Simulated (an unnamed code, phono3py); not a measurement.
# Heat carried by phonons in PbSe (Clausthalite, Fm-3m)

Aim: the lattice thermal conductivity of PbSe (Clausthalite) against temperature, and which phonons carry it.

Measurements to reproduce:
- thermal conductivity 2 W/m/K near room temperature (given in “Combining the AFLOW GIBBS and Elastic Libraries to efficiently and robustly screen thermo-mechanical properties of solids”, 2017, arXiv:1611.05714)
- thermal conductivity 2 W/m/K near room temperature (given in “Predicting the lattice thermal conductivity of solids by solving the Boltzmann transport equation: AFLOW - AAPL an automated, accurate and efficient framework”, 2017, arXiv:1611.05481)

Method: DFT LDA, scalar-relativistic, plane waves, PAW; PAW set soft_1, in the unnamed code.

Most raw output is cut from this account.

## 1. Starting point

The structure is cubic, space group Fm-3m (No. 225). Conventional cell: a = 6.121 Å, b = 6.121 Å, c = 6.121 Å, α = 90.00°, β = 90.00°, γ = 90.00°. Nearest to Pb lie 6 Se at 3.06 Å. Nearest to Se lie 6 Pb at 3.06 Å. Farther neighbours and most contacts between anions are not listed.

## 2. A first coarse run

Before spending time, one coarse run tells the gap and the pressure of the starting cell.

input.yaml reads:

```yaml
crystal:
  lattice:
    - [0.0, 3.06065, 3.06065]
    - [3.06065, 0.0, 3.06065]
    - [3.06065, 3.06065, 0.0]
  atoms:
    - { symbol: Pb, position: [0.0, 0.0, 0.0] }
    - { symbol: Se, position: [0.5, 0.5, 0.5] }
kpoints:
  mp_grid: { grid: [6, 6, 6] }
hamiltonian:
  xc: lda
  pseudopotentials: { kind: paw, paw: { folder: soft_1 }, xc_functional: pbe }
scf:
  occupations: { method: gaussian, width: 0.1 }
  lower_state_search: "off"
output:
  forces: true
  stress: true
  eigenvalues: true
```

Run with:

```bash
dft run input.yaml --threads 8 --pin off --max-ram 19456MiB --backend cpu --events-out ev --progress --plain --runs-dir out
```

It took 0.4 s on 8 threads of Arm Neoverse V1, shared host; peak memory 0.34 GiB; 1.5 s of CPU time.

This step gave:

| Item | Value |
| --- | --- |
| pressure | -2.187 GPa |
| volume per atom | 28.67 Å³/atom |
| gap on the k-mesh | 0.1923 eV |

The start is under -2.2 GPa at this level and looks like an insulator or semiconductor on this mesh.

## 3. Finding the static equilibrium

The vibrations must be taken about the equilibrium of this functional, not about the starting cell, so the structure is relaxed.

input.yaml, the sections that differ from step 2:

```yaml
kpoints:
  mp_grid: { grid: [10, 10, 10] }
scf:
  occupations: { method: gaussian, width: 0.01 }
  lower_state_search: "off"
output:
  forces: true
  stress: true
  eigenvalues: true
  write_density: true
  write_potential: true
  elf: true
  volumetric_format: npy
relax:
  adjacent_minimum: "off"
  f_tol: 0.005
  max_steps: 80
  cell: { stress_tol: 0.05 }
# crystal, hamiltonian: as in step 2
```

Run time: 2.3 s. Hardware: 8 threads; peak memory 0.42 GiB.

Step by step:

| step | energy less that of the first step (eV) | largest force component (eV/Å) | pressure (GPa) | volume (Å³) |
| --- | --- | --- | --- | --- |
| 1 | 0.0000 | 0.0000 | -2.10 | 57.34 |
| 2 | -0.0112 | 0.0000 | 1.20 | 54.00 |
| 3 | -0.0153 | 0.0000 | -0.03 | 55.17 |
| 4* | -0.0150 | 0.0000 | -0.03 | 55.17 |

Relaxation steps marked * repeat the geometry before them on a plane-wave basis chosen anew for their cell, so energy and pressure can jump there.

The run keeps the 48 symmetry operations that it works with, so distortions that break them were not tested.

| conventional cell, symmetrised | before | after | change |
| --- | --- | --- | --- |
| a (Å) | 6.121 | 6.043 | -1.3 % |
| b (Å) | 6.121 | 6.043 | -1.3 % |
| c (Å) | 6.121 | 6.043 | -1.3 % |
| volume (Å³/atom) | 28.67 | 27.58 | -3.8 % |

Final coordinates:

```
Pb Se
1.0
     0.00000    3.02147    3.02147
     3.02147    0.00000    3.02147
     3.02147    3.02147    0.00000
Pb Se
1 1
Direct
  0.00000 0.00000 0.00000
  0.50000 0.50000 0.50000
```

This step gave:

| Quantity | Value |
| --- | --- |
| pressure | -0.03265 GPa |
| volume per atom | 27.58 Å³/atom |
| gap on the k-mesh | 0.05845 eV |

Electrostatic potential energy in the ac plane of the conventional cell at fractional y = 0.000, with atoms of Pb and Se within 0.2 Å of it. With pseudopotentials it is smooth inside the atoms' cores, unlike the true potential.

Ten even steps from '0' (-32 eV) to '9' (13 eV), each cell a mean:
```
00279857985798500
01589975556899720
46899997678999875
88999999999999998
99999998889999999
78999986457899987
55799851003799865
96589720000589758
97589710100489659
85699830001689757
56899873125899975
88999988778999998
99999999999999999
78999999889999987
13799986557999852
00389865765898610
10179858995798400
```
Columns run along a (6.0 Å; values clipped at the 3rd and 97th percentile), rows up along c (6.0 Å), edges of the conventional cell, whose origin can differ from the input's. Atoms in or near the plane, at fractional coordinates: Pb at (0.00, 0.00), Pb at (0.50, 0.50), Se at (0.50, 0.00), Se at (0.00, 0.50).

ELF in the ac plane of the conventional cell at fractional y = 0.000, with atoms of Pb and Se within 0.2 Å of it. It is the smooth field of the valence electrons, not physical close to the nuclei.

Ten even steps from '_' (0.02) to '@' (0.77), each cell a mean:
```
__::++--==%%@@##--++@@@@++--====..
--++++----##@@@@%%@@@@%%==::==++==
++==--::::++%%@@@@@@%%**--..::====
----::..__::==++****++--..__..::--
**++==::__..::------::..__..--==++
@@@@%%==..::--==++====::..--**%%@@
%%@@@@##----++++--==++==::++%%@@@@
--##@@%%----++::__..====--**@@@@++
..**@@%%====++..____--++--**@@%%--
**%%@@##----++--..::++==--++@@@@##
@@@@@@**::::==++++++++--::==%%@@@@
%%##**--....::--==----::..::++##%%
==--::..__..::--==----..____::--==
==--::....--**##%%%%##==::..::----
++++==::::**@@@@@@@@@@%%==::--++++
..--++----##@@%%**##@@@@++--==++::
__..++====%%@@**..--%%@@**--++--__
```
Columns run along a (6.0 Å), rows up along c (6.0 Å), edges of the conventional cell, whose origin can differ from the input's. Atoms in or near the plane, at fractional coordinates: Pb at (0.00, 0.00), Pb at (0.50, 0.50), Se at (0.50, 0.00), Se at (0.00, 0.50).

Valence density in the ac plane of the conventional cell at fractional y = 0.000, with atoms of Pb and Se within 0.2 Å of it. It is the smooth field of the valence electrons, not physical close to the nuclei.

Ten steps, logarithmic in the rise over the least value, from '_' (0 e/Å³) to '@' (45 e/Å³), each cell a mean:
```
++==--..__..::++%%##--..____::==++
==--..______..::==--::..____..::==
::..__________........________..::
__________________________________
__________________________________
....__________..::....________....
--::..______..--====::..____..::--
%%++::..__..--==++++==..____..--##
@@**::..__..--++**++==::____..==%%
**==..____..::==++==--..____..::++
::....______..::----..________..::
..____________......____________..
__________________________________
..______________....____________..
--::..______....::::..________..--
++==::______..==**++::..____..--==
**++--..__..::**@@%%--..____::==++
```
Columns run along a (6.0 Å), rows up along c (6.0 Å), edges of the conventional cell, whose origin can differ from the input's. Atoms in or near the plane, at fractional coordinates: Pb at (0.00, 0.00), Pb at (0.50, 0.50), Se at (0.50, 0.00), Se at (0.00, 0.50).

The relaxation ends with a pressure of -0.03 GPa.

## 4. Relaxing to small residual forces and stress

The relaxation is repeated with tighter thresholds on force and stress, since phonons are sensitive to what is left; a change of mesh or smearing in the input moves the cell too.

input.yaml, the sections that differ from step 3:

```yaml
crystal:
  lattice:
    - [0.0, 3.0214696059, 3.0214696059]
    - [3.0214696059, 0.0, 3.0214696059]
    - [3.0214696059, 3.0214696059, 0.0]
  atoms:
    - { symbol: Pb, position: [0.0, 0.0, 0.0] }
    - { symbol: Se, position: [0.5, 0.5, 0.5] }
output:
  forces: true
  stress: true
  eigenvalues: true
relax:
  adjacent_minimum: "off"
  f_tol: 0.001
  max_steps: 60
  cell: { stress_tol: 0.01 }
# kpoints, hamiltonian, scf: as in step 3
```

Wall time 2 s (8 threads); peak memory 0.41 GiB; 12 s of CPU time.

Little changed from the start: no atom moved by 0.005 Å and no cell edge by 0.1 %.

This step gave:

- pressure: -9.36e-5 GPa
- volume per atom: 27.57 Å³/atom
- gap on the k-mesh: 0.05646 eV

The residual pressure is -9.4e-5 GPa, small enough for phonons.

## 5. An input with a fault

This input was changed on purpose, to see how the program answers.

input.yaml reads:

```yaml
crystal:
  lattice:
    - [0.0, 3.0209078253, 3.0209078253]
    - [3.0209078253, 0.0, 3.0209078253]
    - [3.0209078253, 3.0209078253, 0.0]
  atoms:
    - { symbol: Pb, position: [0.0, 0.0, 0.0] }
    - { symbol: Se, position: [0.5, 0.5, 0.5] }
kpoints:
  mp_grid: { grid: [10, 10, 10] }
hamiltonian:
  xc: lda
  pseudopotentials: { kind: paw, paw: { folder: soft_1 }, xc_functional: pbe }
scf:
  occupations: { method: gaussian, width: 0.01 }
  lower_state_search: "off"
  max_iter: 50
output:
  eigenvalues: true
phonons:
  supercell: [2, 2, 2]
  dielectric: false
  third_order: { supercell: [2, 2, 2], pair_cutoff: "4 eV" }
  lattice_thermal_conductivity:
    qmesh: [9, 9, 9]
    temperatures: [300]
    isotope_mass_variance:
      - { species: Pb, variance: 1.944e-05 }
      - { species: Se, variance: 0.0004628 }
```

Elapsed: 0.02 s, on 8 threads; peak memory 0.023 GiB.

The program refused the input before any cycle.

The program's message: “Error: YAML parse error: error: line 23 column 53: expected [length], got [energy] (`eV`)
  --> <input>:23:53
   |
21 |   supercell: [2, 2, 2]
22 |   dielectric: false
23 |   third_order: { supercell: …”

The fault put into the input: a cutoff in a unit of energy.

## 6. Third-order constants on small settings, k-mesh 10×10×10, q-mesh of the transport sums 11×11×11

A small supercell and a short cutoff cost little, and show how far such settings carry.

input.yaml, the sections that differ from step 5:

```yaml
scf:
  occupations: { method: gaussian, width: 0.01 }
  lower_state_search: "off"
phonons:
  method: fd
  supercell: [2, 2, 2]
  temperatures: { t_max: 1000, t_step: 50 }
  qpath:
    path:
      - [[0.0, 0.0, 0.0], [0.5, 0.0, 0.5], [0.625, 0.25, 0.625]]
      - [[0.375, 0.375, 0.75], [0.0, 0.0, 0.0], [0.5, 0.5, 0.5], [0.5, 0.25, 0.75], [0.5, 0.0, 0.5]]
    npoints: 10
  third_order: { supercell: [2, 2, 2], pair_cutoff: 3.171 }
  lattice_thermal_conductivity:
    qmesh: [11, 11, 11]
    temperatures: [100.0, 150.0, 200.0, 300.0, 400.0, 500.0, 600.0, 800.0]
    isotope_mass_variance:
      - { species: Pb, variance: 1.944e-05 }
      - { species: Se, variance: 0.0004628 }
  dielectric: false
# crystal, kpoints, hamiltonian, output: as in step 5
```

It took 17 min on 8 threads; peak memory 4.9 GiB; 2.2 h of CPU time.

Numbers from this step:

```
Γ frequencies                              : 0, 0, 0, 21.73, 21.73, 21.73 cm⁻¹ (negative: imaginary)
lowest frequency on the path               : 0 cm⁻¹
zero-point energy                          : 0.03020 eV/cell
point group                                : m-3m
highest frequency                          : 146.6 cm⁻¹
Debye temperature from the second moment   : 160 K
κ at 300 K (relaxation time)               : 1.168 W/m/K
κ at 300 K (full solution)                 : 1.367 W/m/K
dipole term                                : none
mean free path at half of κ                : 2.64 nm
share of κ above the three lowest branches : 0.406
third-order blocks                         : 38
periodic aliases dropped                   : 0
largest relative sum-rule correction       : 0.08146
displaced cells, third order               : 22
```

W/m/K. Kappa, by row:

| T (K) | RTA xx | RTA yy | RTA zz | full xx | full yy | full zz | coherence part xx | coherence part yy | coherence part zz | ending | iterations | least Ritz value |
| --- | --- | --- | --- | --- | --- | --- | --- | --- | --- | --- | --- | --- |
| 100 | 3.137 | 3.137 | 3.137 | 3.683 | 3.683 | 3.683 | 0.04165 | 0.04165 | 0.04165 | converged | 7 | 0.623 |
| 150 | 2.202 | 2.202 | 2.202 | 2.583 | 2.583 | 2.583 | 0.04606 | 0.04606 | 0.04606 | converged | 7 | 0.626 |
| 200 | 1.696 | 1.696 | 1.696 | 1.989 | 1.989 | 1.989 | 0.04859 | 0.04859 | 0.04859 | converged | 7 | 0.627 |
| 300 | 1.168 | 1.168 | 1.168 | 1.367 | 1.367 | 1.367 | 0.05135 | 0.05135 | 0.05135 | converged | 7 | 0.627 |
| 400 | 0.8956 | 0.8956 | 0.8956 | 1.046 | 1.046 | 1.046 | 0.05227 | 0.05227 | 0.05227 | converged | 7 | 0.627 |
| 500 | 0.7295 | 0.7295 | 0.7295 | 0.8508 | 0.8508 | 0.8508 | 0.0522 | 0.0522 | 0.0522 | converged | 7 | 0.627 |
| 600 | 0.6174 | 0.6174 | 0.6174 | 0.7189 | 0.7189 | 0.7189 | 0.05163 | 0.05163 | 0.05163 | converged | 7 | 0.627 |
| 800 | 0.4754 | 0.4754 | 0.4754 | 0.5519 | 0.5519 | 0.5519 | 0.04987 | 0.04987 | 0.04987 | converged | 7 | 0.627 |

This rung gives 1.17 W/(m K) at 300 K by relaxation time, but with 16 atoms, 1 neighbour distance inside the cutoff and a 11×11×11 mesh it is a test, not the conductivity of the crystal.

## 7. A cheap rung, k-mesh 12×12×12, q-mesh of the transport sums 17×17×17

Edit input.yaml of step 6 so:

```diff
@@ -9,3 +9,3 @@
 kpoints:
-  mp_grid: { grid: [10, 10, 10] }
+  mp_grid: { grid: [12, 12, 12] }
 hamiltonian:
@@ -20,3 +20,3 @@
   method: fd
-  supercell: [2, 2, 2]
+  qmesh: [4, 4, 4]
   temperatures: { t_max: 1000, t_step: 50 }
@@ -29,3 +29,3 @@
   lattice_thermal_conductivity:
-    qmesh: [11, 11, 11]
+    qmesh: [17, 17, 17]
     temperatures: [100.0, 150.0, 200.0, 300.0, 400.0, 500.0, 600.0, 800.0]
```

It took 36 min on 8 threads; peak memory 6.4 GiB; 4.7 h of CPU time.

This step gave:

* Γ frequencies: 0, 0, 0, 40.05, 40.05, 40.05 cm⁻¹ (negative: imaginary)
* zero-point energy: 0.03171 eV/cell
* highest frequency: 159.9 cm⁻¹
* Debye temperature from the second moment: 171 K
* κ at 300 K (relaxation time): 4.114 W/m/K
* κ at 300 K (full solution): 4.609 W/m/K
* mean free path at half of κ: 13.6 nm
* share of κ above the three lowest branches: 0.225
* largest relative sum-rule correction: 0.07805

W/m/K. Kappa, by row:

| T (K) | RTA xx | RTA yy | RTA zz | full xx | full yy | full zz | coherence part xx | coherence part yy | coherence part zz | ending | iterations | least Ritz value |
| --- | --- | --- | --- | --- | --- | --- | --- | --- | --- | --- | --- | --- |
| 100 | 12.38 | 12.38 | 12.38 | 13.75 | 13.75 | 13.75 | 0.03336 | 0.03336 | 0.03336 | converged | 7 | 0.648 |
| 150 | 8.169 | 8.169 | 8.169 | 9.115 | 9.115 | 9.115 | 0.04315 | 0.04315 | 0.04315 | converged | 7 | 0.643 |
| 200 | 6.129 | 6.129 | 6.129 | 6.855 | 6.855 | 6.855 | 0.05084 | 0.05084 | 0.05084 | converged | 7 | 0.641 |
| 300 | 4.114 | 4.114 | 4.114 | 4.609 | 4.609 | 4.609 | 0.06313 | 0.06313 | 0.06313 | converged | 7 | 0.639 |
| 400 | 3.113 | 3.113 | 3.113 | 3.488 | 3.488 | 3.488 | 0.0727 | 0.0727 | 0.0727 | converged | 7 | 0.638 |
| 500 | 2.514 | 2.514 | 2.514 | 2.816 | 2.816 | 2.816 | 0.08031 | 0.08031 | 0.08031 | converged | 7 | 0.637 |
| 600 | 2.115 | 2.115 | 2.115 | 2.368 | 2.368 | 2.368 | 0.08641 | 0.08641 | 0.08641 | converged | 7 | 0.637 |
| 800 | 1.618 | 1.618 | 1.618 | 1.808 | 1.808 | 1.808 | 0.09522 | 0.09522 | 0.09522 | converged | 7 | 0.636 |

This rung gives 4.11 W/(m K) at 300 K by relaxation time, but with 16 atoms, 1 neighbour distance inside the cutoff and a 17×17×17 mesh it is a test, not the conductivity of the crystal.

## 8. The ladder

Ladder, by row:

| cells or q mesh | k mesh | pair cutoff | atoms in the supercell | q-mesh of the transport sums | κ at 300 K (relaxation time) (W/m/K) | κ at 300 K (full solution) (W/m/K) | core-minutes |
| --- | --- | --- | --- | --- | --- | --- | --- |
| 2x2x2 | 10x10x10 | 3.171 | 16 | 11×11×11 | 1.168 | 1.367 | 133.1 |
| 4x4x4 | 12x12x12 | 3.171 | 16 | 17×17×17 | 4.114 | 4.609 | 284.6 |

## 9. Results

```json
{
 "conductivity": "not obtained on sound settings"
}
```

**Reading.** No conductivity was obtained: no run with a large enough supercell and cutoff finished.

[Logs are printed without paths, hosts, clocks, repeated set-up lines and the standing remarks that a program may print on its own settings, such as how far it seeks lower states.]

[Hosts, paths, dates, database ids (printed as entryN), source tags and the programs' standing remarks are cut or masked in the printed files.]

[A step with changed settings may run another functional than the one named; its input shows which.]

[Pressures of single members of a volume series are the stress at the run's cutoff; with an incomplete basis they can lie off −dE/dV of the same runs, and they are not shown converged.]
